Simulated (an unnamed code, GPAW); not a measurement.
**Accuracy in the optics of Au3IO (model structure)**

Aim: to see which settings the spectrum of Au3IO (model structure) depends on. The structure is a model built here, which may or may not match a known phase. It was built so: All Ag replaced by Au and S replaced by O in the R3 structure of Ag3SI. The cell is first relaxed with the unnamed code.

Program: GPAW 26.7.0. Level of theory: DFT, PBE, plane-wave PAW (GPAW data sets), scalar-relativistic, RPA, optical limit. Results are calculated unless marked as measured.

Report form: the programs' logs are mostly left out.

### Step 1. Starting point

The structure is trigonal, space group R3 (No. 146). Conventional cell: a = 6.281 Å, b = 6.281 Å, c = 7.693 Å, α = 90.00°, β = 90.00°, γ = 120.00°. Nearest to Au lie 2 O at 2.30 to 2.32 Å and 4 Au at 2.75 to 2.84 Å and 4 I at 2.76 to 3.56 Å. Nearest to I lie 12 Au at 2.76 to 3.56 Å. O has 6 Au at 2.30 to 2.32 Å nearest. All Ag replaced by Au and S replaced by O in the R3 structure of Ag3SI. Farther neighbours and most contacts between anions are not listed.

### Step 2. Relaxation

Spectra hang on bond lengths, so the cell is first brought to its minimum.

This step: DFT, PBE, plane-wave PAW, default files, scalar-relativistic, relaxation (unnamed code).

Input file input.yaml:

```yaml
crystal:
  lattice:
    - [3.14060247, 1.81322768, 2.56429118]
    - [-3.14060247, 1.81322768, 2.56429118]
    - [0.0, -3.62645536, 2.56429118]
  atoms:
    - { symbol: Au, position: [0.8895, 0.0175, 0.53] }
    - { symbol: Au, position: [0.0175, 0.53, 0.8895] }
    - { symbol: Au, position: [0.53, 0.8895, 0.0175] }
    - { symbol: I, position: [0.5, 0.5, 0.5] }
    - { symbol: O, position: [0.0319, 0.0319, 0.0319] }
kpoints:
  mp_grid: { grid: [5, 5, 5] }
scf:
  occupations: { method: fermi_dirac, width: 0.05 }
hamiltonian:
  xc: pbe
output:
  forces: true
  stress: true
relax:
  f_tol: 0.02
  max_steps: 50
  cell: {}
```

Started as:

```bash
$ dft run input.yaml --threads 1 --pin off --max-ram 4096MiB --backend cpu --events-out ev --progress --plain --runs-dir out
```

Run time: 4.7 min. Hardware: 1 thread of Arm Neoverse V2, shared host; peak memory 0.4 GiB.

The steps of the relaxation (22 of 32):

| step | energy less that of the first step (eV) | largest force component (eV/Å) | pressure (GPa) | volume (Å³) |
| --- | --- | --- | --- | --- |
| 1 | 0.0000 | 1.8692 | 20.57 | 87.62 |
| 2 | -0.9947 | 0.5065 | 0.36 | 100.30 |
| 4 | -1.1080 | 0.3634 | 0.08 | 100.06 |
| 5 | -1.1684 | 0.2644 | 0.98 | 99.76 |
| 7 | -1.2207 | 0.1153 | -1.78 | 104.64 |
| 8 | -1.2394 | 0.2469 | 0.08 | 103.13 |
| 10 | -1.3363 | 0.4563 | 0.44 | 100.34 |
| 11 | -1.5658 | 0.7959 | -0.34 | 99.72 |
| 13 | -1.8755 | 0.4293 | 0.03 | 98.86 |
| 14 | -1.6355 | 1.7210 | 6.11 | 95.82 |
| 16 | -1.9090 | 0.1970 | 1.59 | 99.18 |
| 17 | -1.9191 | 0.1425 | 1.39 | 99.89 |
| 19 | -2.1653 | 0.6450 | 1.63 | 107.02 |
| 20 | -2.4964 | 0.1749 | 1.59 | 111.91 |
| 22 | -2.5620 | 0.2510 | -0.31 | 115.88 |
| 23 | -2.5903 | 0.1699 | 0.49 | 115.84 |
| 25 | -2.6049 | 0.0089 | 0.01 | 114.93 |
| 26* | -2.7472 | 0.0027 | 1.76 | 114.93 |
| 28 | -2.7902 | 0.0391 | -0.10 | 119.96 |
| 29 | -2.7906 | 0.0113 | -0.02 | 119.84 |
| 31 | -2.7972 | 0.0088 | 0.03 | 119.62 |
| 32* | -2.7969 | 0.0088 | 0.03 | 119.62 |

Relaxation steps marked * repeat the geometry before them on a plane-wave basis chosen anew for their cell, so energy and pressure can jump there. Other such steps can lie between the rows shown. Relaxation steps 14, 21 were tried and not accepted.

The run keeps the 3 symmetry operations that it works with, so distortions that break them were not tested.

| cell as run | before | after | change |
| --- | --- | --- | --- |
| a (Å) | 4.441 | 4.957 | +11.6 % |
| b (Å) | 4.441 | 4.957 | +11.6 % |
| c (Å) | 4.441 | 4.957 | +11.6 % |
| α (°) | 90.00 | 96.08 | +6.8 % |
| β (°) | 90.00 | 96.08 | +6.8 % |
| γ (°) | 90.00 | 96.08 | +6.8 % |
| volume (Å³/atom) | 17.52 | 23.92 | +36.5 % |

The atoms that moved most (Å, as changes of fractional coordinates times the final cell):

| atom | dx | dy | dz | length |
| --- | --- | --- | --- | --- |
| O5 | 0.000 | 0.000 | 1.067 | 1.067 |
| Au2 | 0.236 | -0.681 | -0.593 | 0.933 |
| Au3 | -0.708 | 0.136 | -0.593 | 0.933 |
| Au1 | 0.472 | 0.545 | -0.593 | 0.933 |
| I4 | 0.000 | 0.000 | 0.711 | 0.711 |

Final coordinates:

```
Au I O
1.0
     3.68656    2.12844    2.54074
    -3.68656    2.12844    2.54074
     0.00000   -4.25687    2.54074
Au I O
3 1 1
Direct
  0.91844 0.91844 0.36685
  0.91844 0.36685 0.91844
  0.36685 0.91844 0.91844
  0.59329 0.59329 0.59329
  0.17188 0.17188 0.17188
```

The relaxation ends with a largest force component of 0.0088 eV/Å and a pressure of 0.03 GPa.

### Step 3. Ground state

The self-consistent density comes first; it also tells whether there is a gap, which decides the occupations and the need for a Drude term.

This step: DFT, PBE, plane-wave PAW (GPAW data sets), scalar-relativistic, ground state (GPAW 26.7.0).

Input file gs.py:

```python
from ase import Atoms
from ase.dft.bandgap import bandgap
from gpaw import GPAW, PW, FermiDirac

atoms = Atoms(['Au', 'Au', 'Au', 'I', 'O'],
              cell=[[3.68655788, 2.12843518, 2.54074417],
                    [-3.68655788, 2.12843518, 2.54074417],
                    [0.00000000, -4.25687037, 2.54074417]],
              scaled_positions=[[0.91843890, 0.91843521, 0.36684888],
                                [0.91843521, 0.36684888, 0.91843890],
                                [0.36684888, 0.91843890, 0.91843521],
                                [0.59329429, 0.59329429, 0.59329429],
                                [0.17188272, 0.17188272, 0.17188272]],
              pbc=[True, True, True])
atoms.calc = GPAW(mode=PW(400), xc='PBE', kpts={'size': (5, 5, 5), 'gamma': True},
                  occupations=FermiDirac(0.05), maxiter=150, txt='gs.txt')
print('energy (eV)', atoms.get_potential_energy())
print('Fermi level (eV)', atoms.calc.get_fermi_level())
print('valence electrons', atoms.calc.get_number_of_electrons())
print('gap (eV)', bandgap(atoms.calc, output=None)[0])
print('direct gap (eV)', bandgap(atoms.calc, direct=True, output=None)[0])
atoms.calc.write('gs.gpw')
```

Started as:

```bash
$ OMP_NUM_THREADS=1 python gs.py
```

This step gave:

```
energy                 : -13.78 eV
Fermi energy           : 5.239 eV
gap on the k-mesh      : 1.362 eV
direct gap on the mesh : 1.362 eV
electrons              : 46
```

There is a gap, 1.36 eV on this mesh (points off the mesh can give less), so no carriers' term is needed.

### Step 4. Bands for the response

At the fixed density, many empty bands are solved on the mesh of the response, since the spectrum sums over them.

This step: DFT, PBE, plane-wave PAW (GPAW data sets), scalar-relativistic, bands at fixed density (GPAW 26.7.0).

Input file nscf.py:

```python
from ase.dft.bandgap import bandgap
from gpaw import GPAW, FermiDirac

calc = GPAW('gs.gpw').fixed_density(kpts={'size': (6, 6, 6), 'gamma': True}, nbands=53, convergence={'bands': 47},
                                    occupations=FermiDirac(0.001), txt='nscf.txt')
print('gap (eV)', bandgap(calc, output=None)[0])
print('direct gap (eV)', bandgap(calc, direct=True, output=None)[0])
calc.write('full.gpw', mode='all')
```

Started as:

```bash
$ OMP_NUM_THREADS=1 python nscf.py
```

This step gave:

```
gap on the k-mesh : 1.302 eV
```

### Step 5. Dielectric function, RPA

Local fields let the induced charge screen the field inside the cell, which as a rule lowers ε, most along directions where the density is uneven.

This step: DFT, PBE, plane-wave PAW (GPAW data sets), scalar-relativistic, RPA, optical limit (GPAW 26.7.0).

Input file df.py:

```python
from gpaw.response.df import DielectricFunction

df = DielectricFunction('full.gpw', frequencies={'type': 'nonlinear', 'domega0': 0.03, 'omega2': 8},
                        ecut=30,
                        eta=0.05,
                        nbands=47,
                        txt='df.txt')
for direction in ['x', 'z']:
    df.get_dielectric_function(xc='RPA', direction=direction, filename=f'df_{direction}.csv')
```

Started as:

```bash
$ OMP_NUM_THREADS=1 python df.py
```

Numbers from this step:

* electronic dielectric constant ε∞, mean over x, y and z (by symmetry where fewer were run): 7.586

The Im ε has structure finer than the step of the table below, so its rows give means over 0.25 eV, whole bins alone (the curve runs from 0 to 13.7 eV). Peaks (eV: height): E ∥ x 1.949: 4.60, 2.356: 5.42, 3.139: 13.0, 3.893: 11.7, 4.516: 9.70, 6.334: 5.66; E ∥ z 1.949: 3.77, 2.356: 7.83, 2.663: 7.87, 3.220: 13.3, 3.594: 11.5, 4.425: 8.85, 5.029: 6.80.

Sum at mesh points, not converged in k; values under the direct gap are tails of Lorentzian lines. Table of Im ε by photon energy; means over each step:

```csv
photon energy (eV),E ∥ x,E ∥ z
0.25,0.0143,0.0133
0.50,0.0304,0.0281
0.75,0.0509,0.0471
1.00,0.0819,0.0751
1.25,0.147,0.128
1.50,0.574,0.332
1.75,1.77,1.94
2.00,3.58,2.67
2.25,3.62,4.26
2.50,4.77,6.30
2.75,4.18,5.15
3.00,8.76,6.72
3.25,10.4,11.3
3.50,9.41,10.3
3.75,9.80,8.13
4.00,10.1,4.69
4.25,8.54,5.46
4.50,9.19,8.02
4.75,8.20,5.48
5.00,6.95,5.62
5.25,6.74,4.79
5.50,5.09,2.98
5.75,5.05,2.81
6.00,4.07,3.00
6.25,5.34,2.89
6.50,4.29,3.10
6.75,4.15,2.69
7.00,3.47,2.15
7.25,3.71,2.09
7.50,4.13,1.89
7.75,3.87,1.80
8.00,3.62,2.04
8.25,2.89,2.00
8.50,2.32,1.74
8.75,2.40,1.55
9.00,2.19,1.68
9.25,2.14,2.00
9.50,1.63,1.84
9.75,1.55,2.22
10.00,1.54,2.10
10.25,1.47,2.06
10.50,1.40,1.71
10.75,1.40,1.55
11.00,1.43,1.65
11.25,1.34,1.52
11.50,1.42,1.52
11.75,1.25,1.71
12.00,1.26,1.48
12.25,1.38,1.64
12.50,1.35,1.76
12.75,1.14,1.64
13.00,1.17,1.58
13.25,1.11,1.36
13.50,1.17,1.51
```

### Step 6. Local-field cutoff, 130 eV

Local fields come from the short-wavelength part of the response; the cutoff sets how many plane waves describe it.

Input file df.py:

```python
from gpaw.response.df import DielectricFunction

df = DielectricFunction('full.gpw', frequencies={'type': 'nonlinear', 'domega0': 0.03, 'omega2': 8},
                        ecut=130,
                        eta=0.05,
                        nbands=47,
                        txt='df.txt')
for direction in ['z']:
    df.get_dielectric_function(xc='RPA', direction=direction, filename=f'df_{direction}.csv')
```

Started as:

```bash
$ OMP_NUM_THREADS=1 python df.py
```

This step gave:

```
electronic dielectric constant ε∞ along z : 6.849
```

The Im ε has structure finer than the step of the table below, so its rows give means over 0.5 eV, whole bins alone (the curve runs from 0 to 13.7 eV). Peaks (eV: height): base run 1.95: 3.77, 2.36: 7.83, 2.66: 7.87, 3.22: 13.3, 3.59: 11.5, 4.42: 8.85, 5.03: 6.80; local-field cutoff, 130 eV 1.95: 3.67, 2.36: 7.33, 2.66: 7.60, 3.22: 13.0, 3.59: 11.2, 4.42: 8.62, 5.08: 6.75.

The runs together. Im ε against photon energy; means over each step:

```
photon energy (eV)  base run  local-field cutoff, 130 eV
               0.5    0.0286                      0.0275
               1.0    0.0778                      0.0747
               1.5     0.534                       0.507
               2.0      2.49                        2.40
               2.5      6.35                        6.02
               3.0      7.40                        6.97
               3.5      10.1                        9.90
               4.0      5.13                        5.07
               4.5      7.26                        7.19
               5.0      5.29                        5.29
               5.5      3.25                        3.27
               6.0      2.97                        2.96
               6.5      2.92                        2.93
               7.0      2.29                        2.34
               7.5      1.88                        1.92
               8.0      2.01                        2.03
               8.5      1.75                        1.78
               9.0      1.71                        1.69
               9.5      1.98                        1.97
              10.0      2.13                        2.17
              10.5      1.74                        1.78
              11.0      1.60                        1.59
              11.5      1.57                        1.55
              12.0      1.56                        1.55
              12.5      1.72                        1.70
              13.0      1.55                        1.54
```

ε∞ along z goes from 6.98 to 6.85.

### Step 7. ALDA kernel

The adiabatic LDA kernel adds short-range exchange and correlation to the response; in crystals it binds no excitons.

This step: DFT, PBE, plane-wave PAW (GPAW data sets), scalar-relativistic, linear-response TDDFT with the ALDA kernel, optical limit (GPAW 26.7.0).

Input file df.py:

```python
from gpaw.response.df import DielectricFunction

df = DielectricFunction('full.gpw', frequencies={'type': 'nonlinear', 'domega0': 0.03, 'omega2': 8},
                        ecut=30,
                        eta=0.05,
                        nbands=47,
                        txt='df.txt')
for direction in ['x']:
    df.get_dielectric_function(xc='ALDA', direction=direction, filename=f'df_{direction}.csv')
```

Started as:

```bash
$ OMP_NUM_THREADS=1 python df.py
```

Read-outs, printed or worked out from the files:

| Item | Value |
| --- | --- |
| electronic dielectric constant ε∞ along x | 8.090 |

The Im ε has structure finer than the step of the table below, so its rows give means over 0.5 eV, whole bins alone (the curve runs from 0 to 13.7 eV). Peaks (eV: height): base run 1.95: 4.60, 2.36: 5.42, 3.14: 13.0, 3.89: 11.7, 4.52: 9.70, 6.33: 5.66; ALDA kernel 1.95: 4.73, 2.36: 5.61, 3.14: 13.6, 3.89: 12.0, 4.52: 9.91, 6.28: 5.82.

The runs together. The Im ε by photon energy; means over each step:

```
photon energy (eV)  base run  ALDA kernel
               0.5    0.0310       0.0320
               1.0    0.0854       0.0883
               1.5     0.579        0.599
               2.0      3.09         3.19
               2.5      4.63         4.79
               3.0      8.25         8.59
               3.5      9.39         9.70
               4.0      9.85         10.1
               4.5      8.73         8.95
               5.0      7.25         7.45
               5.5      5.40         5.56
               6.0      4.56         4.71
               6.5      4.59         4.72
               7.0      3.65         3.75
               7.5      3.99         4.18
               8.0      3.56         3.64
               8.5      2.43         2.49
               9.0      2.25         2.31
               9.5      1.71         1.75
              10.0      1.53         1.59
              10.5      1.42         1.48
              11.0      1.39         1.45
              11.5      1.36         1.40
              12.0      1.27         1.33
              12.5      1.33         1.37
              13.0      1.14         1.18
```

ε∞ along x goes from 7.89 to 8.09.

### Step 8. Bootstrap kernel with scissors of 0.5 eV

The bootstrap kernel takes its long-range strength from the dielectric function itself, with no typed parameter.

This step: DFT, PBE, plane-wave PAW (GPAW data sets), scalar-relativistic, linear-response TDDFT with the bootstrap kernel, optical limit (GPAW 26.7.0).

df.py: that of step 7 with these lines changed.

```diff
@@ -6,4 +6,5 @@
                         nbands=47,
+                        eshift=0.5,
                         txt='df.txt')
 for direction in ['x']:
-    df.get_dielectric_function(xc='ALDA', direction=direction, filename=f'df_{direction}.csv')
+    df.get_dielectric_function(xc='Bootstrap', direction=direction, filename=f'df_{direction}.csv')
```

Started as:

```bash
$ OMP_NUM_THREADS=1 python df.py
```

This step gave:

```
electronic dielectric constant ε∞ along x : 7.933
```

The Im ε has structure finer than the step of the table below, so its rows give means over 0.5 eV, whole bins alone (the curve runs from 0 to 13.7 eV). Peaks (eV: height): base run 1.95: 4.60, 2.36: 5.42, 3.14: 13.0, 3.89: 11.7, 4.52: 9.70, 6.33: 5.66; bootstrap kernel with scissors of 0.5 eV 2.43: 6.62, 2.86: 7.74, 3.59: 18.2, 4.38: 12.6.

The runs together. The Im ε by photon energy; means over each step:

```csv
photon energy (eV),base run,bootstrap kernel with scissors of 0.5 eV
0.5,0.0310,0.0235
1.0,0.0854,0.0561
1.5,0.579,0.126
2.0,3.09,0.848
2.5,4.63,4.49
3.0,8.25,6.57
3.5,9.39,11.7
4.0,9.85,11.1
4.5,8.73,10.4
5.0,7.25,8.75
5.5,5.40,6.84
6.0,4.56,5.05
6.5,4.59,4.39
7.0,3.65,4.33
7.5,3.99,3.47
8.0,3.56,3.81
8.5,2.43,3.30
9.0,2.25,2.26
9.5,1.71,2.12
10.0,1.53,1.61
10.5,1.42,1.46
11.0,1.39,1.37
11.5,1.36,1.35
12.0,1.27,1.32
12.5,1.33,1.24
13.0,1.14,1.29
```

ε∞ along x goes from 7.89 to 7.93. Kernel and scissors change together here, so their effects are mixed.

### Step 9. Long-range kernel, α = 0.5 with scissors of 1 eV

The long-range kernel −α/q² adds an attraction of electron and hole with one typed parameter; it suits continuum excitons, not bound series.

This step: DFT, PBE, plane-wave PAW (GPAW data sets), scalar-relativistic, linear-response TDDFT with the long-range kernel, α = 0.5, optical limit (GPAW 26.7.0).

Input file df.py:

```python
from gpaw.response.df import DielectricFunction

df = DielectricFunction('full.gpw', frequencies={'type': 'nonlinear', 'domega0': 0.03, 'omega2': 8},
                        ecut=30,
                        eta=0.05,
                        nbands=47,
                        eshift=1,
                        txt='df.txt')
for direction in ['x']:
    df.get_dielectric_function(xc='LR0.5', direction=direction, filename=f'df_{direction}.csv')
```

Started as:

```bash
$ OMP_NUM_THREADS=1 python df.py
```

Read-outs, printed or worked out from the files:

```
electronic dielectric constant ε∞ along x : 8.144
```

(Continued in part 2 of 2.)

[Machine, clock and banner lines and Python warnings are left out of the logs.]

[Logs are printed without paths, hosts, clocks, repeated set-up lines and the standing remarks that a program may print on its own settings, such as how far it seeks lower states.]

[Hosts, paths, dates, database ids (printed as entryN), source tags and the programs' standing remarks are cut or masked in the printed files.]
